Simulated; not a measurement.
# The antisite Al_N in AlN (P6_3mc) at charge 0, part 2 of 2

One charge state (0) of a antisite in AlN (P6_3mc), run in a cell of 72 host atoms with 1 N taken out and 1 Al put in.

Plane-wave PAW DFT, r2SCAN; relaxation and single points of a defect supercell.

So far: The structure; Geometry, r2SCAN.

**3. Levels and charges at this geometry**

Level of this step: plane-wave PAW DFT, r2SCAN; single point of a neutral defect supercell on the structure relaxed with r2SCAN.

Defect states can disperse in a cell of this size, so the energy is taken again at a 2×2×2 shifted mesh, on the relaxed structure. This run also reports how far each state near the gap is spread.

The sampling is now a 2×2×2 shifted mesh.

q0.point/input.yaml

```yaml
crystal:
  checkpoint: "../q0.relax_smeared.run"
  host: checkpoint
basis:
  ecutwfc: 500
  xc_grid: 2
hamiltonian:
  xc: r2scan
kpoints:
  mp_grid: { grid: [2, 2, 2], shift: [0.5, 0.5, 0.5] }
scf:
  occupations: { method: fermi_dirac, width: 0.01 }
  max_iter: 80
output:
  forces: true
  eigenvalues: true
  charged_corrections:
    epsilon: [4.48, 4.48, 4.71]
    static_epsilon: [8.13, 8.13, 9.66]
    defect_position: [0.555556, 0.444444, 0.440398]
  eigenstates: { localisation: true }
  populations: true
  band_densities: [{ bands: [v1, v1] }, { bands: [c1, c1] }]
  write_density: true
  write_potential: true
  volumetric_format: npy
  elf: true
checkpoint:
  read: "../q0.relax_smeared.run"
  write: "../q0.point.run"
  compress: false
  write_wavefunctions: false
  write_every: 100000
```

Run with:

```sh
> dft run input.yaml --threads 4 --pin off --max-ram 7536MiB --backend cpu --events-out ev --progress --plain --runs-dir out
```

Numbers of over 12 decimals in the logs are rounded to 6 here.

The log of the run:

```text
[...]
crystal.checkpoint: the structure is that of <dir>, a `relax` run, at its step 34: its result, under r2scan at a charge of 0 e; 72 atoms read, 0 with a starting moment; crystal.structure_sha256 for this input is
[...]
Crystal: 72 atoms, lattice volume = 749.039 Å³
Basis set: ecut = 500 eV, 18913 PW (Γ), exchange–correlation on 144×144×150 points (8 copies of the dense FFT grid, shifted against one another)
Bands: 215, of which v1, the nominal top of the filled ones, is band 143 counted from 1 (142 counted from 0)
Symmetry: 1 space group operations
[...]
k-points: 4 of 8 (time reversal used)
[...]
Stability of the state it starts from, as read at its close in the unpolarized treatment: not read negative (Ritz values of 1 − χ₀K, real part plus size of imaginary part, from 1.0 to 1.7, by its mixing steps under no symmetry)
[...]
SCF iter   7: F=-33568.167525 eV  HF=-33568.167525 eV  |F-HF|=7.27e-9  |Δ(HF+E_count)|=   1.28e-8  Δρ=1.52e-6  dr2=1.78e-8  dr2_τ=2.48e-9  ethr=3.50e-11  ⟨swp⟩=12.0  Hψ=4747  notcnv=0
SCF 1 converged in 7 iterations: F = -33568.167525 eV  dr2 = 1.78e-8
[...]
SCF converged after 7 iterations
Free energy (F): -33568.167525 eV
[...]
Internal energy: -33568.167525 eV  (E = F + TS)
E sigma→0 (E₀):  -33568.167525 eV
Fermi energy:    10.608077 eV
[...]
--- Forces (eV/Å), atoms counted from 1 ---
  atom   1  Al     0.01470988    -0.03767953    -0.04106862
  atom   2  Al    -0.05216815     0.03574233    -0.02265024
  [... 23 atoms left out ...]
  atom  26  Al    -0.06804376    -0.00662229    -0.03803344
  atom  27  N      0.05729387    -0.02513564     0.01641672
  [... 4 atoms left out ...]
  atom  32  N     -0.02438135     0.03108040     0.04320877
  atom  33  Al     0.00546336    -0.01247757    -0.01886706
  atom  34  Al    -0.00887783     0.00523333    -0.05105270
  atom  35  Al     0.00541632    -0.00761490     0.01008963
  atom  36  N     -0.01708672     0.01553958     0.00790466
  atom  37  Al     0.04010721    -0.02224818    -0.02700120
  [... 20 atoms left out ...]
  atom  58  Al    -0.03415068     0.06729293    -0.03770987
  atom  59  N      0.03164726    -0.02344750     0.02627064
  [... 13 atoms left out ...]
  max |Σ_I F_I| component: 1.25e-2 eV/Å
--- Band table (eV) ---
[...]
[... further k-points left out ...]
--- Löwdin populations: 72 sites ---
  site symbol       q [e]
     0     Al      1.8294
     1     Al      1.8302
  [... 23 atoms left out ...]
    25     Al      2.1088
    26      N      6.0695
  [... 4 atoms left out ...]
    31      N      6.0619
    32     Al      2.0026
    33     Al      2.0860
    34     Al      3.3910
    35      N      6.0016
    36     Al      1.8408
  [... 20 atoms left out ...]
    57     Al      2.1101
    58      N      6.0699
  [... 13 atoms left out ...]
  spilling = 0.009058 (of n_electrons = 286.000000)
--- Band densities, each state counted as filled ---
  window                                       electrons  max residual (eV)  cut levels
  bands: [v1, v1]                               2.000000             3.2e-9           0
  bands: [c1, c1]                               2.000000             1.5e-4           0
```

Wall time 75 s (4 threads of Arm Neoverse V1, shared host); peak memory 3.9 GiB.

Under r2SCAN at a 2×2×2 shifted mesh the largest force component on this structure is 0.13 eV/Å, so it isn't at rest in these settings.

States next to the filling edge at the first k-point, on the run's own zero (eigenstates.tsv). The participation number counts the atoms that a state is spread over, of 72; bands count from 0.

```csv
spin,band,energy (eV),occupation,participation,largest share on,share
both,137,6.563,2.00,34.5,N60,0.08
both,138,6.634,2.00,36.8,N56,0.05
both,139,6.739,2.00,39.6,N51,0.05
both,140,6.973,2.00,13.7,Al35,0.21
both,141,9.857,2.00,7.8,Al35,0.30
both,142,9.921,2.00,7.0,Al35,0.31
both,143,10.943,0.00,9.1,Al35,0.27
both,144,12.723,0.00,50.0,Al34,0.07
both,145,12.824,0.00,58.7,Al35,0.04
both,146,13.040,0.00,57.1,Al34,0.05
both,147,13.079,0.00,60.1,Al37,0.04
```

Under r2SCAN at the first k-point of a 2×2×2 shifted mesh, the highest filled state is spread over 7 of 72 atoms, and the lowest empty one, 1.02 eV above it, is spread over 9 of 72 atoms.

Valence electrons by atom (Löwdin), nearest atoms first, with the excess over far atoms of the same element, which can also hold differences between inequivalent host sites (the log counts sites from 0):

```csv
atom,distance from the centre (Å),electrons,excess
Al35,0.56,3.391,1.546
Al26,2.01,2.109,0.263
Al58,2.01,2.110,0.265
Al34,2.25,2.086,0.241
Al33,2.72,2.003,0.157
N36,2.95,6.002,-0.082
Al37,3.05,1.841,-0.004
N27,3.09,6.070,-0.014
```

Smooth density of the highest filled band in the ac plane at fractional y = 0.444, through the centre, with atoms of Al and N within 0.45 Å of it.

Values in units of 1e-2 Å⁻³, 13 rows by 16 columns, each cell a mean:
```
0.0 0.0 0.0 0.1 0.1 0.0 0.0 0.0 0.0 0.0 0.0 0.0 0.0 0.2 0.4 0.1
0.0 0.0 0.0 0.0 0.0 0.0 0.0 0.0 0.0 0.0 0.0 0.0 0.0 0.1 0.2 0.1
0.0 0.0 0.0 0.0 0.0 0.0 0.0 0.0 0.0 0.0 0.0 0.0 0.1 0.0 0.0 0.0
0.0 0.0 0.0 0.0 0.0 0.0 0.0 0.0 0.0 0.0 0.0 0.0 0.0 0.0 0.0 0.0
0.0 0.0 0.0 0.0 0.0 0.1 0.2 0.1 0.1 0.0 0.0 0.1 0.0 0.0 0.0 0.0
0.1 0.1 0.1 0.0 0.0 0.3 1.1 1.1 0.4 0.2 0.6 0.3 0.0 0.0 0.0 0.1
0.4 0.5 1.0 1.4 1.9 0.4 2.6 3.6 1.4 1.0 2.8 1.9 0.3 1.0 0.7 0.8
0.3 0.5 1.3 2.0 2.6 0.4 2.8 3.6 0.8 1.3 3.8 2.3 0.3 1.8 1.4 0.8
0.1 0.1 0.1 0.0 0.1 0.3 1.5 2.0 0.8 1.0 1.7 0.9 0.2 0.1 0.1 0.0
0.0 0.0 0.0 0.0 0.0 0.1 0.2 0.5 0.4 0.4 0.3 0.1 0.0 0.0 0.0 0.0
0.0 0.0 0.0 0.0 0.1 0.2 0.2 0.0 0.0 0.0 0.1 0.1 0.0 0.0 0.0 0.0
0.0 0.0 0.0 0.0 0.1 0.1 0.1 0.0 0.0 0.0 0.0 0.0 0.1 0.1 0.0 0.0
0.0 0.0 0.0 0.0 0.0 0.0 0.0 0.0 0.0 0.0 0.0 0.0 0.0 0.0 0.1 0.0
```
Columns run along a (9.3 Å), rows up along c (10.0 Å). Atoms in or near the plane, at fractional coordinates: Al at (0.22, 0.26), N at (0.22, 0.45), Al at (0.21, 0.76), N at (0.22, 0.95), Al at (0.57, 0.17), Al at (0.54, 0.39), Al at (0.55, 0.75), N at (0.56, 0.95), Al at (0.89, 0.25), N at (0.89, 0.44), Al at (0.89, 0.75), N at (0.89, 0.94).

Smooth density of the lowest empty band in the ac plane at fractional y = 0.444, through the centre, with atoms of Al and N within 0.45 Å of it.

Ten steps, logarithmic in the rise over the least value, from '0' (0.00 Å⁻³) to '9' (0.13 Å⁻³), each cell a mean:
```
00001454100000010000002210
00001222100000000000012310
00011210000000000000001210
00011110000000000000000000
00011000000000000000000000
00000000000000000110000000
00000000000000000121000000
00000000000012331011100000
00000000000023555321000000
01110000000024677764200000
12321011023214789986400000
23444243145534799997424312
44567687257864799997358654
44456697368985478875258665
33332364368985545543134244
22110121257887775200011012
11000000135789997420000011
00000000012368987520000000
00000000035425665310000000
00000011014431111100000000
00000012210121110110000000
00000012332000000000000000
00000001222100000000000000
00001331001000000000000000
```
Columns run along a (9.3 Å), rows up along c (10.0 Å). Atoms in or near the plane, at fractional coordinates: Al at (0.22, 0.26), N at (0.22, 0.45), Al at (0.21, 0.76), N at (0.22, 0.95), Al at (0.57, 0.17), Al at (0.54, 0.39), Al at (0.55, 0.75), N at (0.56, 0.95), Al at (0.89, 0.25), N at (0.89, 0.44), Al at (0.89, 0.75), N at (0.89, 0.94).

Electrostatic potential energy in the ac plane at fractional y = 0.444, through the centre, with atoms of Al and N within 0.45 Å of it. With pseudopotentials it is smooth inside the atoms' cores, unlike the true potential.

Ten even steps from '0' (-37 eV) to '9' (11 eV), each cell a mean:
```
87884004887882005887883027
99994004898983006998971006
99998558999998669999995248
99997778999998778999988789
99976766899976666899976667
89976886799866876899867876
89976766899866776899867766
99997667999986667999976668
99999989999998889999998889
99999999999999999999999999
88899999988999999999999999
87788678988999999988997789
88883005999987779988971028
99983005999867768999960018
99997458999768877999995469
99998778999866668999987789
99986666799987789999966667
89976886699998778999867876
99986776799986666799867766
99997667899986786689986668
99999889999986676689999899
99999999999987666899999999
88899999988899888989999999
87788668877887458988899889
```
Columns run along a (9.3 Å; values clipped at the 3rd and 97th percentile), rows up along c (10.0 Å). Atoms in or near the plane, at fractional coordinates: Al at (0.22, 0.26), N at (0.22, 0.45), Al at (0.21, 0.76), N at (0.22, 0.95), Al at (0.57, 0.17), Al at (0.54, 0.39), Al at (0.55, 0.75), N at (0.56, 0.95), Al at (0.89, 0.25), N at (0.89, 0.44), Al at (0.89, 0.75), N at (0.89, 0.94).

**4. One more run at this charge**

The first relaxation is repeated from another random start, with a change in its input.

q0.try0/input.yaml

```yaml
crystal:
  lattice:
    - [3.10669606, 3.0e-08, 0.0]
    - [-1.55334806, 2.6904777, 0.0]
    - [0.0, 0.0, 4.97856035]
  atoms:
    - { symbol: Al, position: [0.66666667, 0.33333333, 0.49920451] }
    - { symbol: Al, position: [0.33333333, 0.66666667, 0.99920451] }
    - { symbol: "N", position: [0.66666667, 0.33333333, 0.88079549] }
    - { symbol: "N", position: [0.33333333, 0.66666667, 0.38079549] }
  supercell: [3, 3, 2]
  defects: [{ substitution: { at: 34, symbol: Al } }]
basis:
  ecutwfc: 500
  xc_grid: 2
hamiltonian:
  xc: r2scan
kpoints:
  mp_grid: { grid: [1, 1, 1], shift: [0.25, 0.25, 0.25] }
scf:
  occupations: { method: cold, width: 0.1 }
  max_iter: 80
output:
  forces: true
  charged_corrections:
    epsilon: [4.48, 4.48, 4.71]
    static_epsilon: [8.13, 8.13, 9.66]
    defect_position: [0.555556, 0.444444, 0.440398]
relax:
  f_tol: 0.02
  max_steps: 40
  random_displacement: { amplitude: 0.05, seed: 368 }
```

The log of the run:

```text
[...]
Crystal: 72 atoms, lattice volume = 749.039 Å³
Basis set: ecut = 500 eV, 18913 PW (Γ), exchange–correlation on 144×144×150 points (8 copies of the dense FFT grid, shifted against one another)
Bands: 215, of which v1, the nominal top of the filled ones, is band 143 counted from 1 (142 counted from 0)
Symmetry: 1 space group operations
k-points: 1
[...]
SCF iter   1: F=—  HF=-33556.628330 eV  |F-HF|=—  |Δ(HF+E_count)|=         —  Δρ=8.38e-3  dr2=6.84e-1  dr2_τ=5.45e0  ethr=1.77e-3  ⟨swp⟩=5.0  Hψ=896  notcnv=0  defer=66
[...]
SCF iter  12: F=-33559.064807 eV  HF=-33559.064812 eV  |F-HF|=4.53e-6  |Δ(HF+E_count)|=   5.17e-6  S|Δr|=    0.00e0  Δρ=1.61e-5  dr2=6.16e-6  dr2_τ=1.64e-7  ethr=3.50e-9  ⟨swp⟩=2.0  Hψ=622  notcnv=0
SCF 1 converged in 12 iterations: F = -33559.064807 eV  dr2 = 6.16e-6
[...]
relax step   1: F+E_penalty+E_count = -33559.06480704 eV  Δ(F+E_penalty+E_count) = +0.000e0 eV  max|allowed force component| = 1.193e1 eV/Å  Δτ_max = 0.0000 Å  (12 SCF iters, dr2 threshold 1.00e-5 eV, accepted)
[...]
relax step   2: F+E_penalty+E_count = -33566.01570305 eV  Δ(F+E_penalty+E_count) = -6.951e0 eV  max|allowed force component| = 4.745e0 eV/Å  Δτ_max = 0.1993 Å  (8 SCF iters, dr2 threshold 1.00e-4 eV, accepted)
[...]
relax step   5: F+E_penalty+E_count = -33569.11338755 eV  Δ(F+E_penalty+E_count) = -3.864e-2 eV  max|allowed force component| = 8.868e-1 eV/Å  Δτ_max = 0.1265 Å  (6 SCF iters, dr2 threshold 2.00e-5 eV, accepted)
[...]
[... 1 atom left out ...]
  atom  28  N     -0.00065602     0.00035497    -0.00350102
  [... 3 atoms left out ...]
  atom  32  N      0.00105882    -0.00182131    -0.00096020
  atom  33  Al     0.00093014    -0.00104039     0.01382840
  atom  34  Al     0.00146849    -0.00085654    -0.00149430
  atom  35  Al     0.00406877    -0.00226647    -0.00238784
  [... 4 atoms left out ...]
  atom  40  N     -0.00261608     0.00044784    -0.00066443
  [... 17 atoms left out ...]
  atom  58  Al    -0.00177828    -0.00465064     0.00222841
  [... 1 atom left out ...]
  atom  60  N     -0.00071546     0.00155617    -0.00320862
  [... 3 atoms left out ...]
  atom  64  N      0.00194209    -0.00099727    -0.00250110
  [... 8 atoms left out ...]
  max |Σ_I F_I| component: 1.84e-2 eV/Å
--- Band table (eV) ---
[...]
--- Relaxed structure (15 steps of the walk, 14 accepted, 0 SCFs on fresh bases) ---
  F+E_penalty+E_count = -33569.28731038 eV   max|allowed force component| = 1.348e-2 eV/Å
  atoms:
    - { symbol: Al, position: [0.224777, 0.110051, 0.251126] }
    - { symbol: Al, position: [0.109778, 0.223020, 0.500975] }
    [... 23 atoms left out ...]
    - { symbol: Al, position: [0.425023, 0.207010, 0.502420] }
    [... 1 atom left out ...]
    - { symbol: N, position: [0.435284, 0.197466, 0.168232] }
    [... 3 atoms left out ...]
    - { symbol: N, position: [0.441756, 0.220018, 0.696278] }
    - { symbol: Al, position: [0.571106, 0.427653, 0.168426] }
    - { symbol: Al, position: [0.426957, 0.571539, 0.530171] }
    - { symbol: Al, position: [0.538507, 0.460702, 0.391482] }
    [... 4 atoms left out ...]
    - { symbol: N, position: [0.438524, 0.560016, 0.714656] }
    [... 17 atoms left out ...]
    - { symbol: Al, position: [0.791960, 0.573757, 0.502554] }
    [... 1 atom left out ...]
    - { symbol: N, position: [0.801297, 0.563418, 0.168193] }
    [... 3 atoms left out ...]
    - { symbol: N, position: [0.778774, 0.556971, 0.696482] }
    [... 8 atoms left out ...]
[key lines of the parts left out:]
SCF converged after 2 iterations
Free energy (F): -33569.287310 eV
Fermi energy:    10.494091 eV
```

The job ended after 3.2 min (4 threads; peak memory 1.5 GiB; 13 min of CPU time).

What was changed: wide smearing. The energy moves by 0.2 meV alone, so this change doesn't matter here.

From the caveats of place-levels on the r2SCAN run of this state at a 2×2×2 shifted mesh, each cut to its opening words:

- charge 0: its displacements don't fall off away from the defect: farther atoms stand 0.062 Å off the host's places

**5. Summary of results**

```
charge                                                                 : 0
total moment                                                           : none, the run has no spin polarisation
energy over the lowest state of this charge, uncorrected               : 0.47 eV
energy gained in the first finished relaxation of this state as set up : 11.53 eV, from the randomly displaced start
largest displacement from the ideal sites                              : 0.84 Å
neighbours of Al35                                                     : Al 2.26, Al 2.28, Al 2.33, Al 2.33, N 2.39, N 3.00, N 3.00 Å
move of Al35 off its site                                              : 0.56 Å
highest filled state at the first k-point                              : spread over 7 of 72 atoms
lowest empty state at the first k-point                                : 1.02 eV above it, spread over 9 of 72 atoms
```

At charge 0 the cell relaxes by 11.53 eV from its start (a figure that depends in part on that start) in its first finished relaxation; after the last one (r2SCAN) atoms stand up to 0.84 Å from the ideal sites; at the first k-point the highest filled state is spread over 7 of 72 atoms and the lowest empty one lies 1.02 eV above it. place-levels (r2SCAN) holds charge 0 at 2 μB (lowest) and 0 μB (0.47 eV over the lowest), and puts (+1/0) at 2.84 eV and (0/−1) at 3.63 eV above the valence top, with a gap of 4.88 eV. Another run of this charge, with another spin or start, lies 0.47 eV lower under r2SCAN at a 2×2×2 shifted mesh, so this is not the ground state. The energy fell by 11.527 eV from the randomly displaced start; against the sites as typed, Al33 ends farthest off, by 0.84 Å, once the mean shift is taken out. Fixed occupations did not converge here, and a width of 0.01 eV did. Keep in mind: r2SCAN makes the gap too small and tends to spread out bound carriers; force components of up to 0.13 eV/Å remain in a run at the final settings.

[Logs are printed without paths, hosts, clocks, repeated set-up lines and the standing remarks that a program may print on its own settings, such as how far it seeks lower states.]

[Hosts, paths, dates, database ids (printed as entryN), source tags and the programs' standing remarks are cut or masked in the printed files.]

[A defect's name tells the site on which it was built; relaxed atoms can leave that site.]

[For some hosts the program warned that the k-mesh of the response run may be too coarse for force constants and the static dielectric constant; such warnings are not shown here.]
